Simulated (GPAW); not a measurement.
Consider LaS (Fm-3m).

```xyz
2
Lattice="0.0000 2.9270 2.9270 2.9270 0.0000 2.9270 2.9270 2.9270 0.0000" Properties=species:S:1:pos:R:3 pbc="T T T"
La    0.0000    0.0000    0.0000
S     2.9270    2.9270    2.9270
```

Absorber: atom 2, with 6 La at 2.93 Å (octahedral, site symmetry m-3m). Method: GPAW, LDA, excited-electron core hole (neutral cell), 8-atom cell with 5.9 Å between holes, 5×5×5 k points, dipole transitions, Gaussian full width 0.9 eV up to 4 eV, rising linearly to 3.5 eV at 25 eV, without spin-orbit coupling.

Question: Predict the near-edge structure at the S K edge.

Main maxima up to 24 eV above the zero (height): 2.2 eV (2.90), 4.3 eV (1.78), 6.0 eV (1.31), 9.0 eV (0.81) and 12.4 eV (0.92). A K edge sees empty p states on the absorber. The total-energy difference is 2474.37 eV. One term is added: -16.82 eV, since the hole is spin-paired here and a spin-polarised one costs that much less in the free atom (computed apart). The photon energy is then 2457.55 eV. The functional leaves an error in such absolute values: in the free atom LDA prices this hole 9.1 eV below PBE (computed apart), and PBE is itself good to a few eV.

The S K spectrum (energy from the lowest empty level; intensity scaled to a mean of 1 over the first 20 eV):

| E (eV) | intensity |
| --- | --- |
| -2.00 | 0.00 |
| -1.25 | 0.00 |
| -0.50 | 0.01 |
| 0.25 | 0.23 |
| 1.00 | 0.78 |
| 1.75 | 2.10 |
| 2.50 | 2.61 |
| 3.25 | 1.05 |
| 4.00 | 1.61 |
| 4.75 | 1.38 |
| 5.50 | 1.09 |
| 6.25 | 1.23 |
| 7.00 | 0.90 |
| 7.75 | 0.77 |
| 8.50 | 0.77 |
| 9.25 | 0.80 |
| 10.00 | 0.68 |
| 10.75 | 0.74 |
| 11.50 | 0.87 |
| 12.25 | 0.92 |
| 13.00 | 0.87 |
| 13.75 | 0.74 |
| 14.50 | 0.70 |
| 15.25 | 0.77 |
| 16.00 | 0.81 |
| 16.75 | 0.82 |
| 17.50 | 0.85 |
| 18.25 | 0.88 |
| 19.00 | 0.91 |
| 19.75 | 0.92 |
| 20.50 | 0.92 |
| 21.25 | 0.96 |
| 22.00 | 1.06 |
| 22.75 | 1.21 |
| 23.50 | 1.34 |
| 24.25 | 1.38 |
| 25.00 | 1.31 |
| 25.75 | 1.16 |
| 26.50 | 0.99 |
| 27.25 | 0.88 |

The primitive cell holds an odd number of electrons, so a spin-paired run has to come out metallic; that is right for a metal, but some such compounds are magnetic or distorted insulators. The holes are only 5.9 Å apart, so the shape is probably not converged with cell size; no larger cell was run here. The structure is a published determination, not relaxed.

Wall times of the underlying runs (GPAW, LDA, LaS, cutoff 430 eV), all on 2 MPI ranks of Arm Neoverse N1, shared host:

| run | atoms | k-mesh | spectrum's k-mesh | empty bands | core hole | wall time |
| --- | --- | --- | --- | --- | --- | --- |
| SCF | 2 | 7×7×7 | – | – | – | 14 s |
| core-level spectrum | 8 | 4×4×4 | 5×5×5 | 142 | XCH | 4.8 min |

[Banner, clock and machine lines of the logs are left out without a mark of their own.]

[Logs are printed without paths, hosts, clocks, repeated set-up lines and the standing remarks that a program may print on its own settings, such as how far it seeks lower states.]

[Hosts, paths, dates, database ids (printed as entryN), source tags and the programs' standing remarks are cut or masked in the printed files.]

[Lists of maxima count a maximum above −3 eV only where it reaches 4 % of the highest in the window and stands out from its surroundings by 2 % of it (1.5 % where it reaches 55 %); shoulders and weaker maxima are passed over, and of the rest the first, up to two pre-edge ones and the few strongest are named.]
